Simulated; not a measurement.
# Collinear magnetic orders of hypothetical AlCr3

Wanted: the moments of hypothetical AlCr3 and the energy of each order that was tried.

Calculated with an electronic-structure code; LDA; plane-wave spin-polarised DFT, collinear, default PAW files, relaxation of atoms and cell.

### 1. The starting structure

The structure is cubic, space group Fm-3m (No. 225). The conventional cell has a = 5.948 Å, b = 5.948 Å, c = 5.948 Å, α = 90.00°, β = 90.00°, γ = 90.00°. Nearest to Al lie 8 Cr at 2.58 Å. Nearest to Cr lie 8 Cr at 2.58 Å. Nearest to Cr lie 4 Al at 2.58 Å and 4 Cr at 2.58 Å. invented: GaFe3 (Fm-3m) with Al for Ga, Cr for Fe. Farther neighbours are not listed.

### 2. Coarse relaxation

Cell and atoms are relaxed together, until forces and stress fall under their thresholds.

input.yaml

```yaml
crystal:
  lattice:
    - [0.0, 2.973804, 2.973804]
    - [2.973804, 0.0, 2.973804]
    - [2.973804, 2.973804, 0.0]
  atoms:
    - { symbol: Al, position: [0.0, 0.0, 0.0] }
    - { symbol: Cr, position: [0.5, 0.5, 0.5], spin: 2.5 }
    - { symbol: Cr, position: [0.75, 0.75, 0.75], spin: 2.5 }
    - { symbol: Cr, position: [0.25, 0.25, 0.25], spin: 2.5 }
magnetization:
  spin_polarized: true
kpoints:
  mp_grid: { grid: [8, 8, 8] }
hamiltonian:
  xc: lda
scf:
  occupations: { method: fermi_dirac, width: 0.1 }
  lower_state_search: "off"
relax:
  adjacent_minimum: "off"
  f_tol: 0.05
  max_steps: 40
  cell: { stress_tol: 0.5 }
```

The run is started by

```
dft run input.yaml --threads 2 --pin off --max-ram 5120MiB --backend cpu --events-out ev --progress --plain --runs-dir out
```

Numbers of over 12 decimals in the logs are rounded to 6 here.

What it wrote:

```text
Engine: dft, aarch64-unknown-linux-gnu
Pseudopotentials: kind: paw
Pseudopotential: Al, paw, valence charge 3, recommended cutoff 420 eV (normal), Al.paw
Pseudopotential: Cr, paw, valence charge 14, recommended cutoff 420 eV (normal), Cr.paw
Functional definition: SPW92
  exchange = slater_x
  correlation = pw_c
Crystal: 4 atoms, lattice volume = 52.598 Å³
Basis set: ecut = 420 eV, 965 PW (Γ)
Bands: 32, of which v1, the nominal top of the filled ones, is band 23 counted from 1 (22 counted from 0)
Symmetry: 48 space group operations
Space group: Fm-3m (ITA 225), of the structure as read, at distance tolerance 3.7e-5 Å
Magnetic group: BNS 225.116 (UNI 1618), of the structure as read, at distance tolerance 3.7e-5 Å
k-points: 29 of 512
Non-local potential: Al, projectors of the file, l = 0: 2, l = 1: 2, l = 2: 1
Non-local potential: Cr, projectors of the file, l = 0: 3, l = 1: 2, l = 2: 3, l = 3: 1
PAW form: soft (Blöchl's): semilocal exchange-correlation on the pseudo side does not see the compensation charge
PAW frozen core: Al, regenerated for the run's functional, and the local potential with it (the file was generated under x = pbe(κ = 0.804, μ = 0.219515), c = pbe(β = 0.066725))
PAW frozen core: Cr, regenerated for the run's functional, and the local potential with it (the file was generated under x = pbe(κ = 0.804, μ = 0.219515), c = pbe(β = 0.066725))
PAW one-centre angular grid: Al, 110 points (default); XC on 64 Gauss nodes
PAW one-centre angular grid: Cr, 590 points (default); XC on 64 Gauss nodes
Initial density: superposition of atomic densities (chi_scale 0.1, normalization cell)
Starting moments: Σ|m| = 7.5 μB on 3 of 4 sites
Initial wavefunctions: pseudopotential atomic-orbital guess
Functional: x = slater, c = lda
SCF iter   1: F=—  HF=-10485.826110 eV  |F-HF|=—  |Δ(HF+E_count)|=         —  Δρ=2.46e-1 (↑2.46e-1 ↓5.72e-2)  dr2=2.69e1  dr2_m=9.06e0  M=2.878 μB ∫|m|=2.973 μB  β_m=0.30  ethr=3.10e-3  ⟨swp⟩=5.2  Hψ=6261  notcnv=0
preconditioner: auto → Kerker (q_TF=auto, 2.658 Å⁻¹)  [metal: Δε(μ)=0.045 eV  Ē_g=5.711 eV  σ=0.100 eV  W_gap=0.11  n_scr=14 (ndim 8)  ℏωp=23.5 eV  f_vac=0.000  D(μ)=2.69/eV (n_scr^D=26)]
spin=Collinear: Kerker preconditioning applied to the charge; magnetization (m = ρ↑ − ρ↓) channel mixes plain (no charge-response kernel on spin).
SCF iter   2: F=—  HF=-10481.556462 eV  |F-HF|=—  |Δ(HF+E_count)|=    4.27e0  Δρ=1.24e-1 (↑1.24e-1 ↓6.83e-2)  dr2=5.27e0  dr2_m=3.70e0  M=3.134 μB ∫|m|=3.219 μB  β_m=0.30  ethr=3.10e-3  ⟨swp⟩=3.0  Hψ=4340  notcnv=0  defer=50
SCF iter   3: F=—  HF=-10481.274647 eV  |F-HF|=—  |Δ(HF+E_count)|=   2.82e-1  Δρ=1.09e-1 (↑1.09e-1 ↓6.40e-2)  dr2=8.02e0  dr2_m=2.31e0  M=3.013 μB ∫|m|=3.127 μB  β_m=0.30  ethr=3.10e-3  ⟨swp⟩=2.6  Hψ=3653  notcnv=0  defer=23
SCF iter   4: F=—  HF=-10481.057847 eV  |F-HF|=—  |Δ(HF+E_count)|=   2.17e-1  Δρ=5.56e-2 (↑4.92e-2 ↓5.56e-2)  dr2=2.44e-1  dr2_m=1.22e0  M=2.974 μB ∫|m|=3.067 μB  β_m=0.30  ethr=3.10e-3  ⟨swp⟩=2.2  Hψ=2636  notcnv=0  defer=8
SCF iter   5: F=—  HF=-10481.118676 eV  |F-HF|=—  |Δ(HF+E_count)|=   6.08e-2  Δρ=4.35e-2 (↑4.35e-2 ↓4.10e-2)  dr2=1.92e-2  dr2_m=8.57e-1  M=2.828 μB ∫|m|=3.023 μB  β_m=0.30  ethr=5.41e-4  ⟨swp⟩=2.1  Hψ=3802  notcnv=0
SCF iter   6: F=—  HF=-10481.198244 eV  |F-HF|=—  |Δ(HF+E_count)|=   7.96e-2  Δρ=3.59e-2 (↑3.40e-2 ↓3.59e-2)  dr2=1.40e-2  dr2_m=5.87e-1  M=2.729 μB ∫|m|=3.143 μB  β_m=0.30  ethr=4.27e-5  ⟨swp⟩=2.5  Hψ=3217  notcnv=0
SCF iter   7: F=—  HF=-10481.249521 eV  |F-HF|=—  |Δ(HF+E_count)|=   5.13e-2  Δρ=2.98e-2 (↑2.98e-2 ↓2.90e-2)  dr2=6.71e-3  dr2_m=4.16e-1  M=2.631 μB ∫|m|=3.250 μB  β_m=0.30  ethr=3.11e-5  ⟨swp⟩=2.0  Hψ=3219  notcnv=0
[...]
SCF 1 converged in 20 iterations: F = -10481.458589 eV  dr2 = 1.82e-9
[...]
relax step   1: F+E_penalty+E_count = -10481.45858932 eV  Δ(F+E_penalty+E_count) = +0.000e0 eV  max|allowed force component| = 1.966e-17 eV/Å  Δτ_max = 0.0000 Å  P = -16.702 GPa  Ω = 52.598 Å³  (20 SCF iters, dr2 threshold 1.00e-7 eV, accepted)
[...]
relax step   2: F+E_penalty+E_count = -10481.79631281 eV  Δ(F+E_penalty+E_count) = -3.377e-1 eV  max|allowed force component| = 1.318e-16 eV/Å  Δτ_max = 0.0000 Å  P = -5.469 GPa  Ω = 47.838 Å³  energy of the carried Pulay correction = +3.876e-3 eV  (12 SCF iters, dr2 threshold 4.00e-7 eV, accepted)
[...]
relax step   4: F+E_penalty+E_count = -10481.83320614 eV  Δ(F+E_penalty+E_count) = -7.972e-4 eV  max|allowed force component| = 1.943e-16 eV/Å  Δτ_max = 0.0000 Å  P = -0.682 GPa  Ω = 46.256 Å³  energy of the carried Pulay correction = +5.247e-3 eV  (14 SCF iters, dr2 threshold 4.00e-7 eV, accepted)
[...]
relax step   6: F+E_penalty+E_count = -10481.83117433 eV  Δ(F+E_penalty+E_count) = +2.443e-3 eV  max|allowed force component| = 2.012e-16 eV/Å  Δτ_max = 0.0000 Å  P = -0.065 GPa  Ω = 46.114 Å³  stress off target by 6.50e-2 GPa  SCF on the basis re-selected at this cell (its energy is not comparable with the rows above)  (6 SCF iters)
basis re-selected at this cell: Δ(F+E_penalty+E_count) = +2.443e-3 eV, ΔP = -0.110 GPa vs the last step (what re-selecting the basis moved, of the pressure what is left beyond the Pulay correction that the steps carried, after the strain that the cell walked since its last selection, with what the two solves' SCF thresholds leave and, on support functions, any second-order correction that the steps lacked; it is no measure of the basis error at this ecutwfc). The dense FFT grid was sized anew with the basis: this SCF ran on 27×27×27 points, the steps before it on 30×30×30, so part of this shift can come from that change (see relax.cell in the input reference). [rest of the remark cut]
SCF converged after 6 iterations
Magnetization: 0.0001 μB (22.5000 up, 22.5000 down)
Absolute magnetization: 0.0001 μB (∫|ρ↑−ρ↓|, with the PAW one-centre terms)
Spin contamination: 0.0000 ħ² per cell (⟨S²⟩ above its minimum at these occupations)
Per-site moments (μB) at R_I (Å): [(6.315495303643264e-7, 1.016765), (-1.721896126763315e-5, 1.016765), (3.068633878029296e-5, 1.016765), (3.0686338780285215e-5, 1.016765)]
Free energy (F): -10481.831174 eV
Harris-Foulkes:  -10481.831174 eV  (|F-HF|=9.80e-10)
Internal energy: -10481.679247 eV  (E = F + TS)
E sigma→0 (E₀):  -10481.755210 eV
Entropy (-TS):   -0.151928 eV (-37.982 meV/atom)
Fermi energy:    16.893282 eV
--- Per-component energies (eV) ---
  E_band       = -480.249709
  E_kinetic    = 1062.048312
  E_local      = -4283.646164  (includes V_loc(G=0)·N_el)
  E_nonlocal   = 263.142019
  E_hartree    = 1886.726328
  E_xc         = -459.544105
  E_vxc        = -568.246670  (∫ρ·V_xc dr)
  E_paw        = -3867.879460  (= ΣΔE_a)
  E_vpaw       = -727.001492  (= ΣTr[D̂ρ^β])
  E_aug_tail   = 0.000903  (compensation charges beyond the density's cutoff)
  E_ewald      = -5083.678170
  E_core_change = 1.151091  (= ΣΔE_core)
  E_smearing   = -0.151928  (= −TS)
  E_closure    = 0.000000  (closes the sum)
  Σ components = -10481.831174   (vs F -10481.831174, Δ=0.00e0)
--- Forces (eV/Å), atoms counted from 1 ---
  atom   1  Al    -0.00000000    -0.00000000     0.00000000
  atom   2  Cr     0.00000000    -0.00000000    -0.00000000
  atom   3  Cr    -0.00000000    -0.00000000    -0.00000000
  atom   4  Cr     0.00000000     0.00000000     0.00000000
  max |Σ_I F_I| component: 3.24e-17 eV/Å
--- Stress (GPa, compression-positive) ---
       -0.064962      -0.000000      -0.000000
        0.000000      -0.064962      -0.000000
       -0.000000      -0.000000      -0.064962
  P = ⅓ Tr σ = -0.0650 GPa (-0.650 kbar)
--- Relaxed structure (5 steps of the walk, 5 accepted, 1 SCFs on fresh bases) ---
  F+E_penalty+E_count = -10481.83117433 eV   max|allowed force component| = 2.012e-16 eV/Å   (the final SCF, on the basis selected at the relaxed cell)
  cell:  # Å, volume = 46.1136 Å³
    - [0, 2.846205, 2.846205]
    - [2.846205, 0, 2.846205]
    - [2.846205, 2.846205, 0]
  atoms:
    - { symbol: Al, position: [0, 0, 0] }
    - { symbol: Cr, position: [0.5, 0.5, 0.5] }
    - { symbol: Cr, position: [0.75, 0.75, 0.75] }
    - { symbol: Cr, position: [0.25, 0.25, 0.25] }
```

Wall time 23 s (2 threads of Arm Neoverse V1, shared host); peak memory 0.38 GiB.

The steps of the relaxation:

```csv
step,energy less that of the first step (eV),largest force component (eV/Å),pressure (GPa),volume (Å³)
1,0.0000,0.0000,-16.70,52.60
2,-0.3377,0.0000,-5.47,47.84
3,-0.3738,0.0000,1.57,45.82
4,-0.3746,0.0000,-0.68,46.26
5,-0.3750,0.0000,0.05,46.11
6*,-0.3726,0.0000,-0.06,46.11
```

Relaxation steps marked * repeat the geometry before them on a plane-wave basis chosen anew for their cell, so energy and pressure can jump there.

Forces are held to the 48 operations that the run works with; a distortion that breaks them can't arise in this run.

```csv
"conventional cell, symmetrised",before,after,change
a (Å),5.948,5.692,-4.3 %
b (Å),5.948,5.692,-4.3 %
c (Å),5.948,5.692,-4.3 %
volume (Å³/atom),13.15,11.53,-12.3 %
```

The relaxation ends with a pressure of -0.06 GPa.

### 3. Relaxation

This relaxation starts from the cell in which the run before ended, with a plane-wave basis chosen for that cell.

input.yaml, the sections that differ from step 2:

```yaml
crystal:
  lattice:
    - [0.0, 2.84620507, 2.84620507]
    - [2.84620507, 0.0, 2.84620507]
    - [2.84620507, 2.84620507, 0.0]
  atoms:
    - { symbol: Al, position: [0.0, 0.0, 0.0] }
    - { symbol: Cr, position: [0.5, 0.5, 0.5], spin: 2.5 }
    - { symbol: Cr, position: [0.75, 0.75, 0.75], spin: 2.5 }
    - { symbol: Cr, position: [0.25, 0.25, 0.25], spin: 2.5 }
kpoints:
  mp_grid: { grid: [10, 10, 10] }
relax:
  adjacent_minimum: "off"
  f_tol: 0.01
  max_steps: 60
  cell: {}
# magnetization, hamiltonian, scf: as in step 2
```

What it wrote:

```text
[...]
Crystal: 4 atoms, lattice volume = 46.114 Å³
Basis set: ecut = 420 eV, 893 PW (Γ)
Bands: 32, of which v1, the nominal top of the filled ones, is band 23 counted from 1 (22 counted from 0)
Symmetry: 48 space group operations
[...]
k-points: 47 of 1000
[...]
Starting moments: Σ|m| = 7.5 μB on 3 of 4 sites
[...]
SCF iter   1: F=—  HF=-10485.884287 eV  |F-HF|=—  |Δ(HF+E_count)|=         —  Δρ=2.64e-1 (↑2.64e-1 ↓6.82e-2)  dr2=2.42e1  dr2_m=9.75e0  M=2.663 μB ∫|m|=2.738 μB  β_m=0.30  ethr=3.10e-3  ⟨swp⟩=5.2  Hψ=10218  notcnv=0
[...]
SCF iter  26: F=-10481.832579 eV  HF=-10481.832579 eV  |F-HF|=5.82e-11  |Δ(HF+E_count)|=  2.26e-10  Δρ=1.98e-7 (↑1.82e-7 ↓1.98e-7)  dr2=6.08e-11  dr2_m=5.95e-13  M=0.000 μB ∫|m|=0.000 μB  ethr=5.12e-12  ⟨swp⟩=1.0  Hψ=7632  notcnv=0
[...]
SCF 1 converged in 26 iterations: F = -10481.832579 eV  dr2 = 6.08e-11
[...]
relax step   1: F+E_penalty+E_count = -10481.83257907 eV  Δ(F+E_penalty+E_count) = +0.000e0 eV  max|allowed force component| = 1.156e-17 eV/Å  Δτ_max = 0.0000 Å  P = -0.090 GPa  Ω = 46.114 Å³  (26 SCF iters, dr2 threshold 1.00e-7 eV, accepted)
[...]
relax step   2: F+E_penalty+E_count = -10481.83259486 eV  Δ(F+E_penalty+E_count) = -1.578e-5 eV  max|allowed force component| = 8.095e-17 eV/Å  Δτ_max = 0.0000 Å  P = -0.021 GPa  Ω = 46.100 Å³  energy of the carried Pulay correction = +1.116e-5 eV  (10 SCF iters, dr2 threshold 2.03e-8 eV, accepted)
[...]
relax step   3: F+E_penalty+E_count = -10481.83258598 eV  Δ(F+E_penalty+E_count) = +8.876e-6 eV  max|allowed force component| = 8.442e-17 eV/Å  Δτ_max = 0.0000 Å  P = -0.021 GPa  Ω = 46.100 Å³  stress off target by 2.15e-2 GPa  SCF on the basis re-selected at this cell (its energy is not comparable with the rows above)  (5 SCF iters)
[...]
SCF converged after 5 iterations
Magnetization: 0.0001 μB (22.5000 up, 22.5000 down)
Absolute magnetization: 0.0001 μB (∫|ρ↑−ρ↓|, with the PAW one-centre terms)
[...]
Per-site moments (μB) at R_I (Å): [(6.6876961082289e-7, 1.016667), (-2.0693052991298744e-5, 1.016667), (3.4379827699185474e-5, 1.016667), (3.437982769908118e-5, 1.016667)]
Free energy (F): -10481.832586 eV
[...]
Internal energy: -10481.684760 eV  (E = F + TS)
E sigma→0 (E₀):  -10481.758673 eV
Entropy (-TS):   -0.147826 eV (-36.956 meV/atom)
Fermi energy:    16.900299 eV
[...]
--- Stress (GPa, compression-positive) ---
       -0.021474       0.000000       0.000000
        0.000000      -0.021474       0.000000
        0.000000       0.000000      -0.021474
  P = ⅓ Tr σ = -0.0215 GPa (-0.215 kbar)
--- Relaxed structure (2 steps of the walk, 2 accepted, 1 SCFs on fresh bases) ---
[...]
cell:  # Å, volume = 46.1002 Å³
    - [0, 2.845930, 2.845930]
    - [2.845930, 0, 2.845930]
    - [2.845930, 2.845930, 0]
  atoms:
    - { symbol: Al, position: [0, 0, 0] }
    - { symbol: Cr, position: [0.5, 0.5, 0.5] }
    - { symbol: Cr, position: [0.75, 0.75, 0.75] }
    - { symbol: Cr, position: [0.25, 0.25, 0.25] }
```

Wall time 17 s (2 threads); peak memory 0.4 GiB; 33 s of CPU time.

Little changed from the start: no atom moved by 0.005 Å and no cell edge by 0.1 %.

### 4. Run 1 (ferro +++)

A self-consistent run from these starting moments shows which magnetic state they lead to.

All moments start parallel, the simplest order.

input.yaml, the sections that differ from step 3:

```yaml
crystal:
  lattice:
    - [0.0, 2.84593009, 2.84593009]
    - [2.84593009, 0.0, 2.84593009]
    - [2.84593009, 2.84593009, 0.0]
  atoms:
    - { symbol: Al, position: [0.0, 0.0, 0.0] }
    - { symbol: Cr, position: [0.5, 0.5, 0.5], spin: 2.5 }
    - { symbol: Cr, position: [0.75, 0.75, 0.75], spin: 2.5 }
    - { symbol: Cr, position: [0.25, 0.25, 0.25], spin: 2.5 }
checkpoint:
  write: ground.run
  compress: false
  write_wavefunctions: false
  write_every: 100000
# magnetization, kpoints, hamiltonian, scf: as in step 3
# relax: removed
```

What it wrote:

```text
[...]
Crystal: 4 atoms, lattice volume = 46.100 Å³
Basis set: ecut = 420 eV, 893 PW (Γ)
Bands: 32, of which v1, the nominal top of the filled ones, is band 23 counted from 1 (22 counted from 0)
Symmetry: 48 space group operations
[...]
k-points: 47 of 1000
[...]
Starting moments: Σ|m| = 7.5 μB on 3 of 4 sites
[...]
SCF iter   1: F=—  HF=-10485.883059 eV  |F-HF|=—  |Δ(HF+E_count)|=         —  Δρ=2.64e-1 (↑2.64e-1 ↓6.82e-2)  dr2=2.42e1  dr2_m=9.76e0  M=2.662 μB ∫|m|=2.737 μB  β_m=0.30  ethr=3.10e-3  ⟨swp⟩=5.2  Hψ=10228  notcnv=0
[...]
SCF iter  26: F=-10481.832586 eV  HF=-10481.832586 eV  |F-HF|=2.73e-11  |Δ(HF+E_count)|=  4.42e-10  Δρ=1.50e-7 (↑1.45e-7 ↓1.50e-7)  dr2=3.28e-11  dr2_m=4.05e-13  M=0.000 μB ∫|m|=0.000 μB  ethr=6.64e-12  ⟨swp⟩=1.0  Hψ=7546  notcnv=0
[...]
SCF 1 converged in 26 iterations: F = -10481.832586 eV  dr2 = 3.28e-11
[...]
SCF converged after 26 iterations
Magnetization: 0.0000 μB (22.5000 up, 22.5000 down)
Absolute magnetization: 0.0000 μB (∫|ρ↑−ρ↓|, with the PAW one-centre terms)
[...]
Per-site moments (μB) at R_I (Å): [(1.4317957197185315e-7, 1.016667), (-2.955563712144093e-6, 1.016667), (4.623854407858979e-6, 1.016667), (4.623854407865989e-6, 1.016667)]
Free energy (F): -10481.832586 eV
[...]
Internal energy: -10481.684760 eV  (E = F + TS)
E sigma→0 (E₀):  -10481.758673 eV
Entropy (-TS):   -0.147826 eV (-36.956 meV/atom)
Fermi energy:    16.900300 eV
[...]
```

It took 9.6 s on 2 threads; peak memory 0.37 GiB; 18 s of CPU time.

The site moment vanishes on all atoms.

The run ends non-magnetic by the rule used here (no moment over 0.15 μB; the largest is 0.000).

### 5. Run 2 (ferri +−−)

Opposed moments come next; the k mesh has the same density, so that energies compare.

input.yaml, the sections that differ from step 4:

```yaml
crystal:
  lattice:
    - [0.0, 2.84593009, 2.84593009]
    - [2.84593009, 0.0, 2.84593009]
    - [2.84593009, 2.84593009, 0.0]
  atoms:
    - { symbol: Al, position: [0.0, 0.0, 0.0] }
    - { symbol: Cr, position: [0.5, 0.5, 0.5], spin: 2.5 }
    - { symbol: Cr, position: [0.75, 0.75, 0.75], spin: -2.5 }
    - { symbol: Cr, position: [0.25, 0.25, 0.25], spin: -2.5 }
# magnetization, kpoints, hamiltonian, scf, checkpoint: as in step 4
```

What it wrote:

```text
[...]
Crystal: 4 atoms, lattice volume = 46.100 Å³
Basis set: ecut = 420 eV, 893 PW (Γ)
Bands: 32, of which v1, the nominal top of the filled ones, is band 23 counted from 1 (22 counted from 0)
Symmetry: 48 space group operations
[...]
k-points: 47 of 1000
[...]
Starting moments: Σ|m| = 7.5 μB on 3 of 4 sites
[...]
SCF iter   1: F=—  HF=-10486.800576 eV  |F-HF|=—  |Δ(HF+E_count)|=         —  Δρ=1.70e-1 (↑1.52e-1 ↓1.70e-1)  dr2=2.27e1  dr2_m=5.39e0  M=-2.022 μB ∫|m|=4.224 μB  β_m=0.30  ethr=3.10e-3  ⟨swp⟩=5.1  Hψ=10389  notcnv=0
[...]
SCF iter  26: F=-10481.832586 eV  HF=-10481.832586 eV  |F-HF|=3.64e-12  |Δ(HF+E_count)|=  2.16e-10  Δρ=5.29e-8 (↑5.29e-8 ↓3.53e-8)  dr2=4.06e-13  dr2_m=6.12e-13  M=0.000 μB ∫|m|=0.000 μB  ethr=1.00e-12  ⟨swp⟩=1.0  Hψ=8822  notcnv=0
[...]
SCF 1 converged in 26 iterations: F = -10481.832586 eV  dr2 = 4.06e-13
[...]
SCF converged after 26 iterations
Magnetization: 0.0000 μB (22.5000 up, 22.5000 down)
Absolute magnetization: 0.0000 μB (∫|ρ↑−ρ↓|, with the PAW one-centre terms)
[...]
Per-site moments (μB) at R_I (Å): [(8.50514920657854e-8, 1.016667), (-2.0530433491283946e-6, 1.016667), (2.482250776368775e-6, 1.016667), (2.482250776533883e-6, 1.016667)]
Free energy (F): -10481.832586 eV
[...]
Internal energy: -10481.684760 eV  (E = F + TS)
E sigma→0 (E₀):  -10481.758673 eV
Entropy (-TS):   -0.147826 eV (-36.956 meV/atom)
Fermi energy:    16.900298 eV
[...]
```

The job ended after 11 s (2 threads; peak memory 0.39 GiB).

The site moment vanishes on all atoms.

The run ends non-magnetic by the rule used here (no moment over 0.15 μB; the largest is 0.000).

### 6. Results

- lowest state found: non-magnetic
- starts that kept a moment: 0 of 2

None of the 2 starts keeps a moment, so these runs find no magnetism at this level; orders in larger cells may still exist. The runs' energies spread over under 0.001 meV an atom. Over both relaxations the volume changed by -12.4 %. The shortest Cr–Cr distance went from 2.58 to 2.46 Å.

What this leaves open: Only free energies at a smearing of 0.1 eV are compared; with states at the Fermi level the differences shift at zero width. Only 1 distinct collinear end states were compared; further patterns, canted and longer-period orders are not in the ranking. The program's own search for lower states was off in the run that this rests on. The compound is invented; its stability against other structures was not tested.

[Logs and program files are shortened in this print: banners, set-up blocks, solver, clock and traceback lines can be left out without a mark of their own.]

[Logs are printed without paths, hosts, clocks, repeated set-up lines and the standing remarks that a program may print on its own settings, such as how far it seeks lower states.]

[Hosts, paths, dates, database ids (printed as entryN), source tags and the programs' standing remarks are cut or masked in the printed files.]

[Where a cell is said to come from a database of computed structures, the database is the Materials Project.]
